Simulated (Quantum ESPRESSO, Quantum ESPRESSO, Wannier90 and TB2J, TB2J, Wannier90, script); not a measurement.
# TB2J couplings of MnRh against self-consistent energies

How well do couplings taken about one state of MnRh predict the energy of another order?

Method: PBE, plane waves, collinear spins, in Quantum ESPRESSO, Wannier90 and TB2J.

## 1. Set-up

The structure is tetragonal, space group P4/mmm (No. 123). The conventional cell has a = 2.779 Å, b = 2.779 Å, c = 3.560 Å, α = 90.00°, β = 90.00°, γ = 90.00°. Nearest to Mn lie 8 Rh at 2.65 Å and 4 Mn at 2.78 Å. Nearest to Rh lie 8 Mn at 2.65 Å and 4 Rh at 2.78 Å. Farther neighbours are not listed.

The cell is taken from the Crystallography Open Database. 

## 2. The magnetic state

Isotropic couplings come from the two spin channels of a collinear state, so this run has no spin–orbit coupling. It also sets the energy scale for the windows.

Starting order: parallel moments.

Input file scf.in:

```
&control
  calculation = 'scf', prefix = 'w', outdir = './tmp', pseudo_dir = './pseudo'
/
&system
  ibrav = 0, nat = 2, ntyp = 2
  ecutwfc = 82
  occupations = 'smearing', smearing = 'fd', degauss = 0.003675
  nbnd = 29
  nspin = 2
  starting_magnetization(1) = 0.350
/
&electrons
  conv_thr = 1e-09, mixing_beta = 0.4, mixing_mode = 'plain', electron_maxstep = 100
/
CELL_PARAMETERS angstrom
 2.77892965 0.00000000 0.00000000
 0.00000000 2.77892965 0.00000000
 0.00000000 0.00000000 3.56000000
ATOMIC_SPECIES
 Mn 1.0 Mn.upf
 Rh 1.0 Rh.upf
ATOMIC_POSITIONS crystal
 Mn 0.00000000 0.00000000 0.00000000
 Rh 0.50000000 0.50000000 0.50000000
K_POINTS automatic
 8 8 6 0 0 0
```

Launch:

```bash
OMP_NUM_THREADS=1 mpirun -n 4 pw.x -nk 4 -in scf.in > scf.out
```

Numbers of over 12 decimals in the logs are rounded to 6 here.

Log:

```text
[excerpt: banner, timings and solver notes left out]
Program PWSCF v.7.5 starts
     bravais-lattice index     =            0
     lattice parameter (alat)  =       5.2514  a.u.
     unit-cell volume          =     185.5247 (a.u.)^3
     number of atoms/cell      =            2
     number of atomic types    =            2
     number of electrons       =        32.00
     number of Kohn-Sham states=           29
     kinetic-energy cutoff     =      82.0000  Ry
     charge density cutoff     =     328.0000  Ry
     scf convergence threshold =      1.0E-09
     mixing beta               =       0.4000
     number of iterations used =            8  plain     mixing
     Exchange-correlation= PBE
                           (   1   4   3   4   0   0   0)
     celldm(1)=   5.251416  celldm(2)=   0.000000  celldm(3)=   0.000000
     celldm(4)=   0.000000  celldm(5)=   0.000000  celldm(6)=   0.000000
     crystal axes: (cart. coord. in units of alat)
               a(1) = (   1.000000   0.000000   0.000000 )
               a(2) = (   0.000000   1.000000   0.000000 )
               a(3) = (   0.000000   0.000000   1.281069 )
     reciprocal axes: (cart. coord. in units 2 pi/alat)
               b(1) = (  1.000000  0.000000  0.000000 )
               b(2) = (  0.000000  1.000000  0.000000 )
               b(3) = (  0.000000  0.000000  0.780598 )
     PseudoPot. # 1 for Mn read from file:
     ./pseudo/Mn.upf
     Pseudo is Norm-conserving + core correction, Zval = 15.0
     Generated using ONCVPSP code by D. R. Hamann
     PseudoPot. # 2 for Rh read from file:
     ./pseudo/Rh.upf
     Pseudo is Norm-conserving + core correction, Zval = 17.0
     Generated using ONCVPSP code by D. R. Hamann
     atomic species   valence    mass     pseudopotential
     Mn               15.00     1.00000     Mn( 1.00)
     Rh               17.00     1.00000     Rh( 1.00)
     Starting magnetic structure
     atomic species   magnetization
     Mn              0.350
     Rh              0.000
     16 Sym. Ops., with inversion, found
   Cartesian axes
     site n.     atom                  positions (alat units)
         1        Mn     tau(   1) = (   0.0000000   0.0000000   0.0000000  )
         2        Rh     tau(   2) = (   0.5000000   0.5000000   0.6405344  )
     number of k points=    60  Fermi-Dirac smearing, width (Ry)=  0.0037
[... cut ...]
     total energy              =    -452.42782132 Ry
     estimated scf accuracy    <       0.00000081 Ry
     total magnetization       =     3.60 Bohr mag/cell
     absolute magnetization    =     3.73 Bohr mag/cell
     iteration # 11     ecut=    82.00 Ry     beta= 0.40
     total energy              =    -452.42782153 Ry
     estimated scf accuracy    <       0.00000007 Ry
     total magnetization       =     3.60 Bohr mag/cell
     absolute magnetization    =     3.73 Bohr mag/cell
     iteration # 12     ecut=    82.00 Ry     beta= 0.40
     total energy              =    -452.42782156 Ry
     estimated scf accuracy    <          2.5E-09 Ry
     total magnetization       =     3.60 Bohr mag/cell
     absolute magnetization    =     3.73 Bohr mag/cell
     iteration # 13     ecut=    82.00 Ry     beta= 0.40
     Magnetic moment per site  (integrated on atomic sphere of radius R)
     atom   1 (R=0.394)  charge= 13.5386  magn=  3.3761
     atom   2 (R=0.394)  charge= 15.1168  magn=  0.1428
     End of self-consistent calculation
     Number of k-points >= 100: set verbosity='high' to print the bands.
     the Fermi energy is    19.1245 ev
!    total energy              =    -452.42782156 Ry
     estimated scf accuracy    <          7.1E-10 Ry
     smearing contrib. (-TS)   =      -0.00147591 Ry
     internal energy E=F+TS    =    -452.42634565 Ry
     The total energy is F=E-TS. E is the sum of the following terms:
     one-electron contribution =    -142.03099192 Ry
     hartree contribution      =      91.44610184 Ry
     xc contribution           =     -74.51686972 Ry
     ewald contribution        =    -327.32458585 Ry
     total magnetization       =     3.60 Bohr mag/cell
     absolute magnetization    =     3.73 Bohr mag/cell
     convergence has been achieved in  13 iterations
     XML data file, charge density, pseudopotentials, collected wavefunctions
     Called by init_run:
     Called by electrons:
     Called by c_bands:
     Called by *egterg:
     Called by h_psi:
                                        0.00s GPU  (    1159 calls)
     General routines
     Parallel routines
=------------------------------------------------------------------------------=
   JOB DONE.
=------------------------------------------------------------------------------=
=------------------------------------------------------------------------------=
   JOB DONE.
=------------------------------------------------------------------------------=
```

Run time: 25 s. Hardware: 4 MPI ranks of Arm Neoverse V2, shared host; 98 s of CPU time.

Numbers from this step:

```
Fermi energy           : 19.12 eV
magnetization          : 3.6 μB
absolute magnetization : 3.73 μB
```

Spin moment in the sphere by atom:

```
atom  spin moment in the sphere (μB)
 Mn1                            3.38
 Rh2                            0.14
```

The run ends ferromagnetic, in the typed pattern.

## 3. States on the Wannier mesh

This interface needs every point of a uniform mesh, without symmetry, and many empty states for the outer window.

Input file nscf.in:

```
&control
  calculation = 'nscf', prefix = 'w', outdir = './tmp', pseudo_dir = './pseudo', verbosity = 'low'
/
&system
  ibrav = 0, nat = 2, ntyp = 2
  ecutwfc = 82
  occupations = 'smearing', smearing = 'fd', degauss = 0.003675
  nbnd = 46
  nspin = 2
  starting_magnetization(1) = 0.350
  nosym = .true., noinv = .true.
/
&electrons
  conv_thr = 1e-09, mixing_beta = 0.4, mixing_mode = 'plain', electron_maxstep = 100, diago_full_acc = .true.
/
CELL_PARAMETERS angstrom
 2.77892965 0.00000000 0.00000000
 0.00000000 2.77892965 0.00000000
 0.00000000 0.00000000 3.56000000
ATOMIC_SPECIES
 Mn 1.0 Mn.upf
 Rh 1.0 Rh.upf
ATOMIC_POSITIONS crystal
 Mn 0.00000000 0.00000000 0.00000000
 Rh 0.50000000 0.50000000 0.50000000
K_POINTS crystal
100
 0.0000000000 0.0000000000 0.0000000000 0.01000000
 0.0000000000 0.0000000000 0.2500000000 0.01000000
 0.0000000000 0.0000000000 0.5000000000 0.01000000
 ... (the rest of the uniform mesh)
```

Launch:

```bash
OMP_NUM_THREADS=1 mpirun -n 4 pw.x -nk 4 -in nscf.in > nscf.out
```

Log:

```text
[excerpt: banner, timings and solver notes left out]
[banner, memory and clock lines left out]
     bravais-lattice index     =            0
     lattice parameter (alat)  =       5.2514  a.u.
     unit-cell volume          =     185.5247 (a.u.)^3
     number of atoms/cell      =            2
     number of atomic types    =            2
     number of electrons       =        32.00
     number of Kohn-Sham states=           46
     kinetic-energy cutoff     =      82.0000  Ry
     charge density cutoff     =     328.0000  Ry
[...]
new r_m :   0.3936 (alat units)  2.0668 (a.u.) for type    2
     The potential is recalculated from file :
     ./tmp/w.save/charge-density
     Starting wfcs are   20 randomized atomic wfcs +   26 random wfcs
     Band Structure Calculation
     End of band structure calculation
     Number of k-points >= 100: set verbosity='high' to print the bands.
     the Fermi energy is    19.1267 ev
     (compare with:    19.1245 eV, computed in scf)
     XML data file, pseudopotentials, collected wavefunctions
                                        0.00s GPU  (    1737 calls)
                                        0.00s GPU  (    1737 calls)
```

Wall time 45 s (4 MPI ranks).

## 4. The interface to Wannier90, spin up

Overlaps and projections are written for Wannier90; the same call with spin_component = 'down' serves the other channel.

Input file pw2wan.in:

```
&inputpp
  outdir = './tmp', prefix = 'w', seedname = 'w_up'
  write_mmn = .true., write_amn = .true., spin_component = 'up'
/
```

Launch:

```bash
OMP_NUM_THREADS=1 mpirun -n 4 pw2wannier90.x -in pw2wan.in > pw2wannier90_up.out
```

Log:

```text
[excerpt: banner, timings and solver notes left out]
[banner, memory and clock lines left out]
     Reading nscf_save data
     ./tmp/w.save/
     IMPORTANT: XC functional enforced from input :
     Exchange-correlation= PBE
                           (   1   4   3   4   0   0   0)
     Any further DFT definition will be discarded
     Please, verify this is what you really want
     Reading collected, re-writing distributed wavefunctions
      Spin CASE ( up )
  Wannier mode is: standalone
  -----------------
  *** Reading nnkp
  -----------------
[...]
[... cut ...]
    0.500000    0.500000    0.640534  2  4  1    1.000000
    0.500000    0.500000    0.640534  2  5  1    1.000000
  Reading data about k-point neighbours
  All neighbours are found
  Opening pp-files
  *** Compute  A projections
  Number of local k points =      200
  AMN calculated
  ---------------
  *** Compute  M
  ---------------
  Number of local k points =      200
  MMN calculated
  *** Orbital terms are not computed
  *** SHC terms are not computed
  ----------------
  *** Write bands
  ----------------
  *** Plot info is not printed
  *** Parity info is not printed
  ------------
  *** Stop pp
  ------------
     Internal routines:
     Internal routines:
```

Elapsed: 12 s, on 4 MPI ranks; 47 s of CPU time.

## 5. Wannier90, spin up

The subspace is chosen for smoothness across the zone with the frozen states kept; with no localisation steps the functions are the projections of the trial orbitals on that subspace.

Input file w_up.win:

```
num_wann = 18
num_bands = 38
exclude_bands = 1-8
dis_win_max = 65.82
dis_froz_max = 22.12
dis_num_iter = 200
dis_conv_tol = 1e-7
dis_mix_ratio = 0.8
num_iter = 0
conv_tol = 1e-6
conv_window = 4
num_print_cycles = 50
guiding_centres = true
write_hr = true
write_xyz = true
begin projections
f=0.000000,0.000000,0.000000:s;p;d
f=0.500000,0.500000,0.500000:s;p;d
end projections
begin unit_cell_cart
ang
 2.77892965 0.00000000 0.00000000
 0.00000000 2.77892965 0.00000000
 0.00000000 0.00000000 3.56000000
end unit_cell_cart
begin atoms_frac
Mn 0.00000000 0.00000000 0.00000000
Rh 0.50000000 0.50000000 0.50000000
end atoms_frac
mp_grid = 5 5 4
begin kpoints
 0.0000000000 0.0000000000 0.0000000000
 0.0000000000 0.0000000000 0.2500000000
 0.0000000000 0.0000000000 0.5000000000
 ... (the rest of the uniform mesh)
end kpoints
```

Launch:

```bash
OMP_NUM_THREADS=1 mpirun -n 4 wannier90.x w_up > wannier90_up.out
```

Log:

```text
[excerpt: banners, tables of k-points and intermediate centres left out]
                                    SYSTEM
                                    ------
                              Lattice Vectors (Ang)
                    a_1     2.778930   0.000000   0.000000
                    a_2     0.000000   2.778930   0.000000
                    a_3     0.000000   0.000000   3.560000
                   Unit Cell Volume:      27.49192  (Ang^3)
                        Reciprocal-Space Vectors (Ang^-1)
                    b_1     2.261009   0.000000   0.000000
[...]
 All done: wannier90 exiting
```

Numbers from this step:

| Item | Value |
| --- | --- |
| gauge-invariant spread | 11.77 Å² |
| diagonal spread | 0 Å² |
| off-diagonal spread | 8.941 Å² |
| total spread | 20.71 Å² |

Interpolated by postw90 (geninterp) along a path through the zone, the model misses the run's bands near the Fermi energy by 35 meV r.m.s. (228 meV at most).

## 6. Wannier90, spin down

w_dn.win is the same file as w_up.win; the overlaps are those of the other spin channel.

Launch:

```bash
OMP_NUM_THREADS=1 mpirun -n 4 wannier90.x w_dn > wannier90_dn.out
```

Log:

```text
[excerpt: banners, tables of k-points and intermediate centres left out]
                                    SYSTEM
                                    ------
                              Lattice Vectors (Ang)
                    a_1     2.778930   0.000000   0.000000
                    a_2     0.000000   2.778930   0.000000
                    a_3     0.000000   0.000000   3.560000
                   Unit Cell Volume:      27.49192  (Ang^3)
                        Reciprocal-Space Vectors (Ang^-1)
                    b_1     2.261009   0.000000   0.000000
[...]
 All done: wannier90 exiting
```

This step gave:

- gauge-invariant spread: 12.14 Å²
- diagonal spread: 0 Å²
- off-diagonal spread: 9.228 Å²
- total spread: 21.37 Å²

Interpolated by postw90 (geninterp) along a path through the zone, the model misses the run's bands near the Fermi energy by 16 meV r.m.s. (97 meV at most).

## 7. Couplings by TB2J, mesh 9×9×7

TB2J builds Green's functions from the two spin models and rotates the on-site exchange splitting of each magnetic atom.

Launch:

```bash
OMP_NUM_THREADS=1 wann2J.py --posfile POSCAR --efermi 19.1245 --kmesh 9 9 7 --elements Mn --prefix_up w_up --prefix_down w_dn --emin -9.2 --nz 60 --rcut 8 --np 1 --output_path TB2J_results > tb2j.out
```

Log:

```text
TB2J version 0.9.22
Copyright (C) 2018-2026  TB2J group.
This software is distributed with the 2-Clause BSD License, without any warranty. For more details, see the LICENSE file delivered with this software.
Reading atomic structure from file ./POSCAR.
Reading Wannier90 hamiltonian: spin up.
Reading Wannier90 hamiltonian: spin down.
Starting to calculate exchange.
Using CPU for calculation.
starting to prepare eigenvalues and eigenvectors for 567 k-points...
Finished preparing eigenvalues and eigenvectors.
starting to prepare eigenvalues and eigenvectors for 567 k-points...
Finished preparing eigenvalues and eigenvectors.
A gap is found at -8.655511, set emin to it.
Green's function Calculation started.
All calculation finished. The results are in TB2J_results directory.
```

Hardware: 1 MPI rank.

The first shells (meV; mean, least and largest); the sums below use all pairs:

```csv
pair,distance (Å),pairs,mean,least,largest
Mn-Mn,2.779,4,-43.2,-43.2,-43.2
Mn-Mn,3.560,2,3.28,3.28,3.28
Mn-Mn,3.930,4,-2.02,-2.03,-2.01
Mn-Mn,4.516,8,-4.04,-4.04,-4.04
Mn-Mn,5.303,8,6.82,6.81,6.83
Mn-Mn,5.558,4,-9.20,-9.20,-9.20
Mn-Mn,6.214,8,0.252,0.249,0.256
Mn-Mn,6.600,8,-0.934,-0.934,-0.934
```

[end of part 1 of 2]

[Logs and program files are shortened in this print: banners, set-up blocks, solver, clock and traceback lines can be left out without a mark of their own.]

[Logs are printed without paths, hosts, clocks, repeated set-up lines and the standing remarks that a program may print on its own settings, such as how far it seeks lower states.]

[Hosts, paths, dates, database ids (printed as entryN), source tags and the programs' standing remarks are cut or masked in the printed files.]

[Where a cell is said to come from a database of computed structures, the database is the Materials Project.]

[Lattice constants of own cells that a recipe calls measured were typed without a cited source.]
